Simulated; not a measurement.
# SnSe (Fm-3m): the cell at rest

Wanted: the relaxed cell of SnSe (Fm-3m).

Calculated with an electronic-structure code; DFT LDA, scalar-relativistic, plane waves, PAW.

## (1) The structure

Symmetry: Fm-3m, No. 225, cubic system. The conventional cell has a = 6.020 Å, b = 6.020 Å, c = 6.020 Å, α = 90.00°, β = 90.00°, γ = 90.00°. Nearest to Sn lie 6 Se at 3.01 Å. Se has 6 Sn at 3.01 Å nearest. Farther neighbours and most contacts between anions are not listed.

## (2) Probe on a coarse mesh

First a cheap look: the gap decides the mesh and the occupations, the pressure tells how far the cell has to move.

input.yaml reads:

```yaml
crystal:
  lattice:
    - [0.0, 3.01, 3.01]
    - [3.01, 0.0, 3.01]
    - [3.01, 3.01, 0.0]
  atoms:
    - { symbol: Sn, position: [0.0, 0.0, 0.0] }
    - { symbol: Se, position: [0.5, 0.5, 0.5] }
kpoints:
  mp_grid: { grid: [6, 6, 6] }
hamiltonian:
  xc: lda
scf:
  occupations: { method: gaussian, width: 0.1 }
output:
  forces: true
  stress: true
  eigenvalues: true
```

On the command line:

```console
$ dft run input.yaml --threads 4 --pin off --max-ram 7168MiB --backend cpu --events-out ev --progress --plain --runs-dir out
```

Numbers of over 12 decimals in the logs are rounded to 6 here.

Output:

```text
Engine: dft, aarch64-unknown-linux-gnu
Pseudopotentials: kind: paw
Pseudopotential: Sn, paw, valence charge 14, recommended cutoff 420 eV (normal), Sn.paw
Pseudopotential: Se, paw, valence charge 16, recommended cutoff 420 eV (normal), Se.paw
Functional definition: SPW92
  exchange = slater_x
  correlation = pw_c
Crystal: 2 atoms, lattice volume = 54.542 Å³
Basis set: ecut = 420 eV, 1067 PW (Γ)
[...]
--- Band table (eV; the first three rows and the last of 16) ---
  k-point 0: bands = [... 11 lower, 3.5030, 6.5678, 6.5678, 6.5678, 12.9552, 12.9552, 12.9552, 14.6235]
  k-point 1: bands = [... 11 lower, 2.6252, 6.6058, 6.6058, 7.2293, 11.6506, 11.8684, 11.8684, 14.5851]
  k-point 2: bands = [... 11 lower, 1.2595, 6.7287, 6.7287, 8.1015, 10.0771, 10.4960, 10.4960, 15.4388]
  k-point 15: bands = [... 11 lower, 1.8945, 3.6307, 4.5193, 6.9622, 11.2964, 12.7161, 14.0393, 14.7595]
[key lines of the parts left out:]
SCF converged after 6 iterations
Free energy (F): -11263.639668 eV
Fermi energy:    8.939041 eV
P = ⅓ Tr σ = -3.6737 GPa (-36.737 kbar)
```

The job ended after 0.42 s (4 threads of Arm Neoverse V2, shared host; peak memory 0.31 GiB; 1.1 s of CPU time).

Numbers from this step:

```yaml
pressure: -3.674 GPa
volume_per_atom: 27.27 Å³
gap_on_the_k_mesh: 0.6042 eV
direct_gap_on_mesh: 0.6042 eV
```

The coarse mesh shows a gap of 0.60 eV and a pressure of -3.7 GPa.

## (3) Bringing the structure to rest

Harmonic phonons are second derivatives at a point where the forces vanish, and they are wanted at zero stress, so atoms and cell are relaxed first.

input.yaml, the sections that differ from step 2:

```yaml
kpoints:
  mp_grid: { grid: [8, 8, 8] }
scf:
  occupations: { method: gaussian, width: 0.02 }
relax:
  adjacent_minimum: "off"
  f_tol: 0.005
  max_steps: 80
  cell: { stress_tol: 0.05 }
# crystal, hamiltonian, output: as in step 2
```

Output:

```text
[...]
Crystal: 2 atoms, lattice volume = 54.542 Å³
Basis set: ecut = 420 eV, 1067 PW (Γ)
Bands: 19, of which v1, the nominal top of the filled ones, is band 15 counted from 1 (14 counted from 0)
Symmetry: 48 space group operations
[...]
k-points: 29 of 512
[...]
SCF iter   1: F=—  HF=-11263.626818 eV  |F-HF|=—  |Δ(HF+E_count)|=         —  Δρ=5.05e-3  dr2=7.67e-3  ethr=1.77e-3  ⟨swp⟩=6.2  Hψ=2706  notcnv=0
[...]
SCF iter   6: F=-11263.621727 eV  HF=-11263.621727 eV  |F-HF|=2.44e-8  |Δ(HF+E_count)|=   2.76e-7  Δρ=1.04e-5  dr2=4.48e-8  ethr=3.33e-10  ⟨swp⟩=5.9  Hψ=2600  notcnv=0
SCF 1 converged in 6 iterations: F = -11263.621727 eV  dr2 = 4.48e-8
[...]
relax step   1: F+E_penalty+E_count = -11263.62172722 eV  Δ(F+E_penalty+E_count) = +0.000e0 eV  max|allowed force component| = 5.300e-31 eV/Å  Δτ_max = 0.0000 Å  P = -3.360 GPa  Ω = 54.542 Å³  (6 SCF iters, dr2 threshold 1.00e-7 eV, accepted)
Crystal: 2 atoms, lattice volume = 49.596 Å³
Basis set: ecut = 420 eV, 941 PW (Γ)
[...]
iter 1 solved again at ethr=3.75e-5 eV; its pass at ethr=3.10e-3 eV (dr2=1.12e-2 eV) is discarded
[...]
SCF iter   6: F=-11263.650648 eV  HF=-11263.650648 eV  |F-HF|=2.89e-10  |Δ(HF+E_count)|=   1.22e-8  Δρ=1.00e-6  dr2=4.39e-10  ethr=1.21e-10  ⟨swp⟩=2.8  Hψ=2221  notcnv=0
SCF 2 converged in 6 iterations: F = -11263.650648 eV  dr2 = 4.39e-10
relax step   2: F+E_penalty+E_count = -11263.65064835 eV  Δ(F+E_penalty+E_count) = -2.892e-2 eV  max|allowed force component| = 7.889e-31 eV/Å  Δτ_max = 0.0000 Å  P = +2.007 GPa  Ω = 49.596 Å³  energy of the carried Pulay correction = +9.186e-4 eV  (6 SCF iters, dr2 threshold 2.00e-7 eV, accepted)
Crystal: 2 atoms, lattice volume = 51.337 Å³
Basis set: ecut = 420 eV, 965 PW (Γ)
[...]
SCF iter   5: F=-11263.659732 eV  HF=-11263.659732 eV  |F-HF|=4.24e-9  |Δ(HF+E_count)|=   7.78e-7  Δρ=1.40e-5  dr2=7.56e-8  ethr=6.67e-10  ⟨swp⟩=3.0  Hψ=2439  notcnv=0
SCF 3 converged in 5 iterations: F = -11263.659732 eV  dr2 = 7.56e-8
relax step   3: F+E_penalty+E_count = -11263.65973153 eV  Δ(F+E_penalty+E_count) = -9.083e-3 eV  max|allowed force component| = 1.183e-30 eV/Å  Δτ_max = 0.0000 Å  P = -0.206 GPa  Ω = 51.337 Å³  energy of the carried Pulay correction = +5.823e-4 eV  (5 SCF iters, dr2 threshold 2.00e-7 eV, accepted)
[...]
relax step   4: F+E_penalty+E_count = -11263.65987600 eV  Δ(F+E_penalty+E_count) = -1.445e-4 eV  max|allowed force component| = 1.109e-30 eV/Å  Δτ_max = 0.0000 Å  P = -0.011 GPa  Ω = 51.170 Å³  energy of the carried Pulay correction = +6.139e-4 eV  (6 SCF iters, dr2 threshold 1.06e-7 eV, accepted)
[...]
SCF iter   6: F=-11263.659287 eV  HF=-11263.659287 eV  |F-HF|=0.00e0  |Δ(HF+E_count)|=    0.00e0  Δρ=1.30e-8  dr2=3.14e-14  ethr=1.00e-12  ⟨swp⟩=4.0  Hψ=2219  notcnv=0
SCF 5 converged in 6 iterations: F = -11263.659287 eV  dr2 = 3.14e-14
relax step   5: F+E_penalty+E_count = -11263.65928695 eV  Δ(F+E_penalty+E_count) = +5.891e-4 eV  max|allowed force component| = 8.053e-31 eV/Å  Δτ_max = 0.0000 Å  P = -0.014 GPa  Ω = 51.170 Å³  stress off target by 1.44e-2 GPa  SCF on the basis re-selected at this cell (its energy is not comparable with the rows above)  (6 SCF iters)
basis re-selected at this cell: Δ(F+E_penalty+E_count) = +5.891e-4 eV, ΔP = -0.004 GPa vs the last step (what re-selecting the basis moved, of the pressure what is left beyond the Pulay correction that the steps carried, after the strain that the cell walked since its last selection, with what the two solves' SCF thresholds leave and, on support functions, any second-order correction that the steps lacked; it is no m [...]
SCF converged after 6 iterations
Free energy (F): -11263.659287 eV
[...]
Internal energy: -11263.659287 eV  (E = F + TS)
E sigma→0 (E₀):  -11263.659287 eV
Fermi energy:    9.943308 eV
[...]
--- Stress (GPa, compression-positive) ---
       -0.014442      -0.000000      -0.000000
       -0.000000      -0.014442      -0.000000
       -0.000000      -0.000000      -0.014442
  P = ⅓ Tr σ = -0.0144 GPa (-0.144 kbar)
--- Band table (eV; the first three rows and the last of 29) ---
  k-point 0: bands = [... 11 lower, 4.6783, 7.3505, 7.3505, 7.3505, 14.1563, 14.1563, 14.1563, 15.5111]
  k-point 1: bands = [... 11 lower, 3.9813, 7.3720, 7.3720, 7.8997, 13.2135, 13.3556, 13.3556, 15.4881]
  k-point 2: bands = [... 11 lower, 2.7427, 7.4455, 7.4455, 8.7131, 11.8880, 12.1233, 12.1233, 15.7987]
  k-point 28: bands = [... 11 lower, 2.5015, 4.6061, 4.6061, 8.9054, 11.1602, 14.5343, 14.5343, 17.1022]
--- Relaxed structure (4 steps of the walk, 4 accepted, 1 SCFs on fresh bases) ---
  F+E_penalty+E_count = -11263.65928695 eV   max|allowed force component| = 8.053e-31 eV/Å   (the final SCF, on the basis selected at the relaxed cell)
  cell:  # Å, volume = 51.1699 Å³
    - [0, 2.946648, 2.946648]
    - [2.946648, 0, 2.946648]
    - [2.946648, 2.946648, 0]
  atoms:
    - { symbol: Sn, position: [0, 0, 0] }
    - { symbol: Se, position: [0.5, 0.5, 0.5] }
```

It took 2.5 s on 4 threads; peak memory 0.35 GiB.

Step by step:

| step | energy less that of the first step (eV) | largest force component (eV/Å) | pressure (GPa) | volume (Å³) |
| --- | --- | --- | --- | --- |
| 1 | 0.0000 | 0.0000 | -3.36 | 54.54 |
| 2 | -0.0289 | 0.0000 | 2.01 | 49.60 |
| 3 | -0.0380 | 0.0000 | -0.21 | 51.34 |
| 4 | -0.0381 | 0.0000 | -0.01 | 51.17 |
| 5* | -0.0376 | 0.0000 | -0.01 | 51.17 |

Relaxation steps marked * repeat the geometry before them on a plane-wave basis chosen anew for their cell, so energy and pressure can jump there.

The run keeps the 48 symmetry operations that it works with, so distortions that break them were not tested.

| conventional cell, symmetrised | before | after | change |
| --- | --- | --- | --- |
| a (Å) | 6.020 | 5.893 | -2.1 % |
| b (Å) | 6.020 | 5.893 | -2.1 % |
| c (Å) | 6.020 | 5.893 | -2.1 % |
| volume (Å³/atom) | 27.27 | 25.58 | -6.2 % |

The relaxed structure:

```xyz
2
Lattice="0.0000 2.9466 2.9466 2.9466 0.0000 2.9466 2.9466 2.9466 0.0000" Properties=species:S:1:pos:R:3 pbc="T T T"
Sn    0.0000    0.0000    0.0000
Se    2.9466    2.9466    2.9466
```

Numbers from this step:

```
pressure           : -0.01444 GPa
gap on the k-mesh  : 0.7772 eV
volume per atom    : 25.58 Å³
direct gap on mesh : 0.8948 eV
```

In this step the volume went from 27.27 to 25.58 Å³/atom.

## (4) Tight relaxation

Phonons need a cell at rest on their own settings, so the relaxation is repeated with tight tolerances on forces and stress on the k mesh and occupations of the first response run.

input.yaml, the sections that differ from step 3:

```yaml
crystal:
  lattice:
    - [0.0, 2.94664777, 2.94664777]
    - [2.94664777, 0.0, 2.94664777]
    - [2.94664777, 2.94664777, 0.0]
  atoms:
    - { symbol: Sn, position: [0.0, 0.0, 0.0] }
    - { symbol: Se, position: [0.5, 0.5, 0.5] }
scf:
  occupations: { method: fixed }
relax:
  adjacent_minimum: "off"
  f_tol: 0.001
  max_steps: 60
  cell: { stress_tol: 0.01 }
# kpoints, hamiltonian, output: as in step 3
```

Output:

```text
[...]
Crystal: 2 atoms, lattice volume = 51.170 Å³
Basis set: ecut = 420 eV, 965 PW (Γ)
Bands: 19, of which v1, the nominal top of the filled ones, is band 15 counted from 1 (14 counted from 0)
Symmetry: 48 space group operations
[...]
k-points: 29 of 512
[...]
k-point 28: bands = [... 11 lower, 2.5063, 4.6097, 4.6097, 8.9116, 11.1666, 14.5410, 14.5410, 17.1099]
--- Relaxed structure (2 steps of the walk, 2 accepted, 1 SCFs on fresh bases) ---
[...]
cell:  # Å, volume = 51.1498 Å³
    - [0, 2.946262, 2.946262]
    - [2.946262, 0, 2.946262]
    - [2.946262, 2.946262, 0]
  atoms:
    - { symbol: Sn, position: [0, 0, 0] }
    - { symbol: Se, position: [0.5, 0.5, 0.5] }
[key lines of the parts left out:]
SCF converged after 4 iterations
Free energy (F): -11263.659291 eV
Fermi energy:    9.561648 eV
P = ⅓ Tr σ = 0.0092 GPa (0.092 kbar)
```

Run time: 1.4 s. Hardware: 4 threads; peak memory 0.34 GiB.

Little changed from the start: no atom moved by 0.005 Å and no cell edge by 0.1 %.

Numbers from this step:

```yaml
pressure: 0.009241 GPa
gap_on_the_k_mesh: 0.7766 eV
volume_per_atom: 25.57 Å³
direct_gap_on_mesh: 0.8966 eV
```

The forces vanish by symmetry and the pressure is 0.009 GPa, within the tolerances set. The cell now holds 25.57 Å³/atom.

## (5) What came out

```
space group after relaxation (within 0.01 Å) : Fm-3m
lattice constant a                           : 5.893 Å
lattice constant b                           : 5.893 Å
lattice constant c                           : 5.893 Å
volume per atom                              : 25.6 Å³
gap on the k-mesh                            : 0.777 eV
```

**Reading.** The forces vanish by symmetry and the pressure is 0.009 GPa, within the tolerances set. The cell now holds 25.57 Å³/atom. The relaxation keeps the symmetry of its start, so it says nothing on stability against lower symmetry. Spin-orbit coupling is left out, which can matter for the heavy elements here.

[Logs are printed without paths, hosts, clocks, repeated set-up lines and the standing remarks that a program may print on its own settings, such as how far it seeks lower states.]

[Hosts, paths, dates, database ids (printed as entryN), source tags and the programs' standing remarks are cut or masked in the printed files.]
